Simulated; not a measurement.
# Charge state 0 of W_C in C (Fd-3m), part 2 of 2

Wanted: the geometry of W_C at charge 0 in C (Fd-3m), and the states that it brings. We take a cell of 128 host atoms with 1 C taken out and 1 W put in.

Plane-wave PAW DFT, PBEsol; relaxation and single points of a defect supercell.

So far: The starting structure; Geometry, PBEsol.

### 3. Single point

Level of this step: plane-wave PAW DFT, PBEsol; single point of a neutral defect supercell on the structure relaxed with PBEsol; PAW set soft_1.

Defect states can disperse in a cell of this size, so the energy is taken again at a 2×2×2 shifted mesh, on the relaxed structure. This run also reports how far each state near the gap is spread, and the spin density at the nuclei.

The sampling is now a 2×2×2 shifted mesh.

The input, q0_M2.point/input.yaml:

```yaml
crystal:
  checkpoint: "../q0_M2.relax.run"
  host: checkpoint
basis:
  ecutwfc: 420
  xc_grid: 2
hamiltonian:
  xc: pbesol
  pseudopotentials: { kind: paw, paw: { folder: soft_1 }, xc_functional: pbe }
kpoints:
  mp_grid: { grid: [2, 2, 2], shift: [0.5, 0.5, 0.5] }
magnetization:
  spin_polarized: true
  initial_magnetization: 2
  spin_locking: { lock_magnetization: hard }
scf:
  occupations: { method: fermi_dirac, width: 0.01 }
  max_iter: 100
output:
  forces: true
  eigenvalues: true
  charged_corrections:
    epsilon: 5.87
    static_epsilon: 5.87
    defect_position: [0.5, 0.5, 0.5]
  eigenstates: { localisation: true }
  populations: true
  efg: {}
  band_densities: [{ bands: [v1, v1] }, { bands: [c1, c1] }]
  write_density: true
  write_potential: true
  volumetric_format: npy
checkpoint:
  read: "../q0_M2.relax.run"
  write: "../q0_M2.point.run"
  compress: false
  write_wavefunctions: false
  write_every: 100000
```

Run with:

```console
$ dft run input.yaml --threads 4 --pin off --max-ram 7536MiB --backend cpu --events-out ev --progress --plain --runs-dir out
```

Numbers of over 12 decimals in the logs are rounded to 6 here.

Output:

```text
[...]
Warning: at least one further symmetry operation maps every atom of the structure, as the run holds it, onto an atom to within 3.81e-5 (fractional), and is not used: no operation is sought that the atoms, as the run holds them, miss by more than 2.00e-5, [...]
crystal.checkpoint: the structure is that of <dir>, a `relax` run, at its step 6: its result, under pbesol at a charge of 0 e; 128 atoms read, 0 with a starting moment; crystal.structure_sha256 for this input is
W: output.efg is read without spin–orbit coupling, which moves field gradients at and beside such atoms by some per cent and up to a factor of two; PAW files take it under magnetization.noncollinear and magnetization.spin_orbit
[...]
Crystal: 128 atoms, lattice volume = 718.100 Å³
Basis set: ecut = 420 eV, 14163 PW (Γ), exchange–correlation on 144×144×144 points (8 copies of the dense FFT grid, shifted against one another)
Bands: 390, of which v1, the nominal top of the filled ones, is band 261 counted from 1 (260 counted from 0)
Symmetry: 1 space group operations
[...]
k-points: 4 of 8 (time reversal used)
[...]
Stability of the state it starts from, as read at its close in the collinear treatment: not read negative (Ritz values of 1 − χ₀K, real part plus size of imaginary part, from 0.93 to 1.1, by its mixing steps under no symmetry); [...]
Starting moments: Σ|m| = 2 μB on 128 of 128 sites; this step starts from the density that it was given
[...]
iter 1 solved again at ethr=5.63e-6 eV; its pass at ethr=3.10e-3 eV (dr2=2.94e-2 eV) is discarded
[...]
SCF iter   6: F=-41570.463791 eV  HF=-41570.463791 eV  |F-HF|=1.64e-8  |Δ(HF+E_count)|=   2.46e-7  Δρ=1.62e-6 (↑1.58e-6 ↓1.62e-6)  dr2=5.95e-8  dr2_m=6.76e-10  M=2.000 μB ∫|m|=2.164 μB  ethr=1.92e-11  ⟨swp⟩=11.8  Hψ=20304  notcnv=0
SCF 1 converged in 6 iterations: F = -41570.463791 eV  dr2 = 5.95e-8
[...]
SCF converged after 6 iterations
[...]
Magnetization: 2.0000 μB (262.0000 up, 260.0000 down)
Absolute magnetization: 2.1654 μB (∫|ρ↑−ρ↓|, with the PAW one-centre terms)
[...]
Per-site moments (μB) at R_I (Å): [(-1.791551439863891e-6, 0.634204), (-3.9033299488322295e-5, 0.633977), (4.824689020833289e-5, 0.633689), [... 125 left out ...]
Free energy (F): -41570.463791 eV
[...]
Internal energy: -41570.463791 eV  (E = F + TS)
E sigma→0 (E₀):  -41570.463791 eV
Fermi energy:    16.161809 (↑ 16.869338, ↓ 15.178910) eV
[...]
--- Forces (eV/Å), atoms counted from 1 ---
  atom   1  C      0.03406197     0.03242588     0.03129178
  atom   2  C     -0.03507064    -0.03324257    -0.03175547
  [... 51 atoms left out ...]
  atom  54  C     -0.22902061     0.01319527     0.01728899
  [... 6 atoms left out ...]
  atom  61  C      0.18091549    -0.07477663    -0.10451764
  [... 16 atoms left out ...]
  atom  78  C      0.01513424    -0.23417668     0.01243567
  [... 5 atoms left out ...]
  atom  84  C      0.01469846     0.01560485    -0.22826576
  atom  85  W      0.18950720     0.19048061     0.19023808
  atom  86  C     -0.09038033    -0.08449446    -0.09064331
  atom  87  C      0.04980756     0.04964864    -0.01418433
  [... 3 atoms left out ...]
  atom  91  C     -0.10558793    -0.08079233     0.18398238
  [... 1 atom left out ...]
  atom  93  C      0.05102029    -0.01578348     0.05058201
  [... 23 atoms left out ...]
  atom 117  C     -0.01061916     0.04929470     0.05079154
  [... 11 atoms left out ...]
  max |Σ_I F_I| component: 9.81e-5 eV/Å
--- PAW observables at the nuclei: V_zz in 10²¹ V/m², potentials from the cell's mean, atoms counted from 1 ---
  [... 106 lines on atoms farther from the defect left out ...]
  atom  54  C  V_zz =    -4.052284   η = 0.0203   by run symmetry: allowed
            electrostatic potential = -421.424723 V   contact ρ = 860.068268 e/Å³   contact ρ_s (e/Å³): all electrons -0.121523, valence -0.145062
  [... 12 lines on atoms farther from the defect left out ...]
  atom  61  C  V_zz =    -0.567822   η = 0.0586   by run symmetry: allowed
[...]
atom  78  C  V_zz =    -4.052740   η = 0.0208   by run symmetry: allowed
[...]
atom  84  C  V_zz =    -4.052277   η = 0.0202   by run symmetry: allowed
[...]
atom  85  W  V_zz =    +1.180883   η = 0.0164   by run symmetry: allowed
[...]
atom  86  C  V_zz =    -3.930556   η = 0.0005   by run symmetry: allowed
[...]
atom  87  C  V_zz =    -0.555548   η = 0.0360   by run symmetry: allowed
[...]
atom  91  C  V_zz =    -0.567169   η = 0.0585   by run symmetry: allowed
[...]
atom  93  C  V_zz =    -0.555802   η = 0.0367   by run symmetry: allowed
[...]
atom 117  C  V_zz =    -0.555224   η = 0.0349   by run symmetry: allowed
[...]
--- Band table (eV; the first three rows and the last of 8) ---
[...]
[... further k-points left out ...]
--- Löwdin populations: 128 sites ---
  site symbol       q [e]    m [muB]
     0      C      3.9872     0.0000
     1      C      3.9875    -0.0001
  [... 51 atoms left out ...]
    53      C      4.1366    -0.0279
  [... 6 atoms left out ...]
    60      C      3.9966     0.0276
  [... 16 atoms left out ...]
    77      C      4.1366    -0.0279
  [... 5 atoms left out ...]
    83      C      4.1367    -0.0279
    84      W     13.2228     1.6550
    85      C      4.1409    -0.0291
    86      C      3.9953     0.0287
  [... 3 atoms left out ...]
    90      C      3.9966     0.0276
  [... 1 atom left out ...]
    92      C      3.9953     0.0287
  [... 23 atoms left out ...]
   116      C      3.9953     0.0287
  [... 11 atoms left out ...]
  spilling = 0.003283 (of n_electrons = 522.000000)
--- Band densities, each state counted as filled ---
  window                                       electrons  max residual (eV)  cut levels
  bands: [v1, v1]                    1.000000 + 1.000000             1.9e-4           2
  bands: [c1, c1]                    1.000000 + 1.000000             1.9e-4           2
```

Wall time 3.6 min (4 threads of Arm Neoverse V2, shared host); peak memory 5.6 GiB; 13 min of CPU time.

In the SCF lines HF is the Harris–Foulkes energy and dr2 the Hartree energy of the density residual, in eV; the loop may stop once dr2 is under the threshold and the program's other checks hold. Hψ counts applications of the Hamiltonian.

Under PBEsol at a 2×2×2 shifted mesh the largest force component on this structure is 0.23 eV/Å, so it isn't at rest in these settings.

From eigenstates.tsv, first k-point; energies on the run's zero. The participation number counts the atoms that a state is spread over, of 128; bands count from 0.

| spin | band | energy (eV) | occupation | participation | largest share on | share |
| --- | --- | --- | --- | --- | --- | --- |
| down | 254 | 12.896 | 1.00 | 54.7 | C86 | 0.09 |
| down | 255 | 13.114 | 1.00 | 22.8 | W85 | 0.13 |
| down | 256 | 13.114 | 1.00 | 22.8 | C54 | 0.13 |
| down | 257 | 13.404 | 1.00 | 22.8 | C86 | 0.15 |
| down | 258 | 13.710 | 1.00 | 86.9 | W85 | 0.06 |
| down | 259 | 13.710 | 1.00 | 86.8 | W85 | 0.06 |
| down | 260 | 16.647 | 0.00 | 3.9 | W85 | 0.50 |
| down | 261 | 16.648 | 0.00 | 3.9 | W85 | 0.50 |
| down | 262 | 18.323 | 0.00 | 87.2 | W85 | 0.05 |
| down | 263 | 18.323 | 0.00 | 87.3 | W85 | 0.05 |
| down | 264 | 18.344 | 0.00 | 64.2 | W85 | 0.07 |
| up | 256 | 12.998 | 1.00 | 23.2 | W85 | 0.14 |
| up | 257 | 13.307 | 1.00 | 38.4 | C86 | 0.10 |
| up | 258 | 13.665 | 1.00 | 109.0 | W85 | 0.04 |
| up | 259 | 13.665 | 1.00 | 109.0 | W85 | 0.04 |
| up | 260 | 15.477 | 1.00 | 3.4 | W85 | 0.54 |
| up | 261 | 15.478 | 1.00 | 3.4 | W85 | 0.54 |
| up | 262 | 18.254 | 0.00 | 42.2 | W85 | 0.10 |
| up | 263 | 18.256 | 0.00 | 67.9 | W85 | 0.07 |
| up | 264 | 18.257 | 0.00 | 67.6 | W85 | 0.07 |
| up | 265 | 18.434 | 0.00 | 115.9 | C61 | 0.02 |
| up | 266 | 18.434 | 0.00 | 115.9 | C117 | 0.02 |

Under PBEsol at the first k-point of a 2×2×2 shifted mesh, the highest filled state is spin up, spread over 3 of 128 atoms, and the lowest empty one, 1.17 eV above it, is spin down, spread over 4 of 128 atoms.

Löwdin populations of the atoms near the centre, and their excess over far atoms of the same element, which can also hold differences between inequivalent host sites (the log counts sites from 0):

| atom | distance from the centre (Å) | electrons | excess |
| --- | --- | --- | --- |
| W85 | 0.02 | 13.223 | - |
| C86 | 1.84 | 4.141 | 0.153 |
| C54 | 1.86 | 4.137 | 0.149 |
| C84 | 1.86 | 4.137 | 0.149 |
| C78 | 1.87 | 4.137 | 0.149 |
| C93 | 2.57 | 3.995 | 0.008 |
| C61 | 2.57 | 3.997 | 0.009 |
| C91 | 2.57 | 3.997 | 0.009 |

The largest moments in the atoms' spheres: W85 0.60, C77 0.02, C83 0.02, C53 0.02, C87 0.02, C117 0.02 μB.

Contact couplings A = (2/3) μ0 ge μB gN μN ρs / (2S h), for each element's most abundant magnetic isotope:

| atom | isotope | distance from the centre (Å) | contact spin density (e/Å³) | A (MHz) |
| --- | --- | --- | --- | --- |
| W85 | 183W | 0.02 | -2.88 | -40.2 |
| C83 | 13C | 2.58 | 0.321 | 26.8 |
| C53 | 13C | 2.58 | 0.321 | 26.8 |
| C77 | 13C | 2.58 | 0.321 | 26.8 |
| C87 | 13C | 2.57 | 0.318 | 26.5 |
| C93 | 13C | 2.57 | 0.318 | 26.5 |
| C117 | 13C | 2.57 | 0.318 | 26.5 |
| C91 | 13C | 2.57 | 0.295 | 24.6 |
| C79 | 13C | 2.58 | 0.295 | 24.6 |
| C55 | 13C | 2.57 | 0.295 | 24.6 |

Spin density in the ac plane at fractional y = 0.500, through the centre, with atoms of C and W within 0.45 Å of it.

Ten even steps from '_' (-0.01 e/Å³) to '@' (0.21 e/Å³), each cell a mean:
```
________________________________________________________
________________________________________________________
________________________________________________________
________________________________________________________
________________________________________________________
________________________________________________________
____________..::..__________....________________________
______________..______________..________________________
______________________::::..____________________________
____________________::==****==::________________________
____________....____::**@@@@%%**::____....______________
______________....__..++%%@@%%%%**..__..::______________
______________________--##@@@@@@%%--..__________________
______________________..--**%%%%##==..__________________
__________________________::--====::..__________________
________________________________..______________________
________________________________________..______________
____________________________....______..::______________
______________________________....______..______________
________________________________________________________
________________________________________________________
________________________________________________________
________________________________________________________
________________________________________________________
```
Columns run along a (10.1 Å), rows up along c (10.1 Å). Atoms in or near the plane, at fractional coordinates: C at (0.00, 0.00), C at (0.00, 0.25), C at (0.00, 0.50), C at (0.00, 0.75), C at (0.25, 0.00), C at (0.25, 0.25), C at (0.24, 0.50), C at (0.24, 0.76), C at (0.50, 0.00), C at (0.50, 0.24), W at (0.50, 0.50), C at (0.50, 0.75), C at (0.75, 0.00), C at (0.76, 0.24) and more.

Valence density in the ac plane at fractional y = 0.500, through the centre, with atoms of C and W within 0.45 Å of it. It is the smooth field of the valence electrons, not physical close to the nuclei.

Ten even steps from '0' (0.2 e/Å³) to '9' (5.6 e/Å³), each cell a mean:
```
2210001221000122100012210001
1210000121000012100001210000
1110000111000011100001110000
1111100111110011111001111100
2211222211112222111222211122
2210122221011222101222211122
2210002221000122100012210001
1210001110000012100001210000
1110000111000001110000110000
1111101111112211111101111100
2211122211126863111222211122
2211122221016997200122211122
2210012220003899400012210001
1210000121000245300001210000
1110000111000011100000110000
1111100111100001110000111100
2211122221111111111112111122
2211122221012222111222211122
2210001221000222100122210001
1210000121000022100001210000
1110000111000011100000110000
1111100111110011110001111100
2211122221112222111222211122
2211122221112222111222211122
```
Columns run along a (10.1 Å), rows up along c (10.1 Å). Atoms in or near the plane, at fractional coordinates: C at (0.00, 0.00), C at (0.00, 0.25), C at (0.00, 0.50), C at (0.00, 0.75), C at (0.25, 0.00), C at (0.25, 0.25), C at (0.24, 0.50), C at (0.24, 0.76), C at (0.50, 0.00), C at (0.50, 0.24), W at (0.50, 0.50), C at (0.50, 0.75), C at (0.75, 0.00), C at (0.76, 0.24) and more.

Electrostatic potential energy in the ac plane at fractional y = 0.500, through the centre, with atoms of C and W within 0.45 Å of it. With pseudopotentials it is smooth inside the atoms' cores, unlike the true potential.

Ten even steps from '0' (-45 eV) to '9' (14 eV), each cell a mean:
```
0279984127998412799840279984
6689999768999866899986689999
8779999877999987799998779999
8646888864698886468888646888
5766742476685246668534756753
0488840048886003788500388850
0279983138998512799840279984
6689998778999976899997689999
8779999878998998789999779999
8547888767875578668888646888
5656753578853235778634666753
0478840058963223589610378850
0279983138985322489851169984
6689998668998633479997689998
8779999877999987789999779999
8646998864699998889998646898
5766753576686468668645766753
0488850048885004778610388850
0279984127998301799840169984
6689998668999865799986579999
8779999877999987799999779999
8646888864698886479988646888
5766853576685356558635755753
0488850048885003888500488850
```
Columns run along a (10.1 Å; values clipped at the 3rd and 97th percentile), rows up along c (10.1 Å). Atoms in or near the plane, at fractional coordinates: C at (0.00, 0.00), C at (0.00, 0.25), C at (0.00, 0.50), C at (0.00, 0.75), C at (0.25, 0.00), C at (0.25, 0.25), C at (0.24, 0.50), C at (0.24, 0.76), C at (0.50, 0.00), C at (0.50, 0.24), W at (0.50, 0.50), C at (0.50, 0.75), C at (0.75, 0.00), C at (0.76, 0.24) and more.

### 4. Outcome

| Item | Value |
| --- | --- |
| charge | 0 |
| total moment | 2.00 μB, locked in the input |
| energy gained in the first finished relaxation of this state as set up | 23.00 eV, from the randomly displaced start |
| largest displacement from the ideal sites | 0.33 Å |
| neighbours of W85 | C 1.86, C 1.86, C 1.86, C 1.87, C 2.56, C 2.56, C 2.56, C 2.58, C 2.58, C 2.58, C 2.58, C 2.58, C 2.58, C 2.59 Å |
| move of W85 off its site | 0.02 Å |
| highest filled state at the first k-point | spin up, spread over 3 of 128 atoms |
| lowest empty state at the first k-point | 1.17 eV above it, spin down, spread over 4 of 128 atoms |

At charge 0 the cell relaxes by 23.00 eV from its start (a figure that depends in part on that start) in its first finished relaxation; after the last one (PBEsol) atoms stand up to 0.33 Å from the ideal sites; at the first k-point the highest filled state is spread over 3 of 128 atoms and the lowest empty one lies 1.17 eV above it. place-levels (PBEsol) holds charge 0 at 2 μB (lowest) and 0 μB (0.44 eV over the lowest), and puts (+1/0) at 0.80 eV and (0/−1) at 3.37 eV above the valence top, with a gap of 4.02 eV. The energy fell by 23.004 eV from the randomly displaced start; against the sites as typed, C78 ends farthest off, by 0.33 Å, once the mean shift is taken out. What this leaves open: PBEsol makes the gap too small and tends to spread out bound carriers; spin–orbit coupling, which can matter with heavy atoms, is left out; force components of up to 0.23 eV/Å remain in a run at the final settings.

[Logs are printed without paths, hosts, clocks, repeated set-up lines and the standing remarks that a program may print on its own settings, such as how far it seeks lower states.]

[Hosts, paths, dates, database ids (printed as entryN), source tags and the programs' standing remarks are cut or masked in the printed files.]

[A defect's name tells the site on which it was built; relaxed atoms can leave that site.]

[For some hosts the program warned that the k-mesh of the response run may be too coarse for force constants and the static dielectric constant; such warnings are not shown here.]
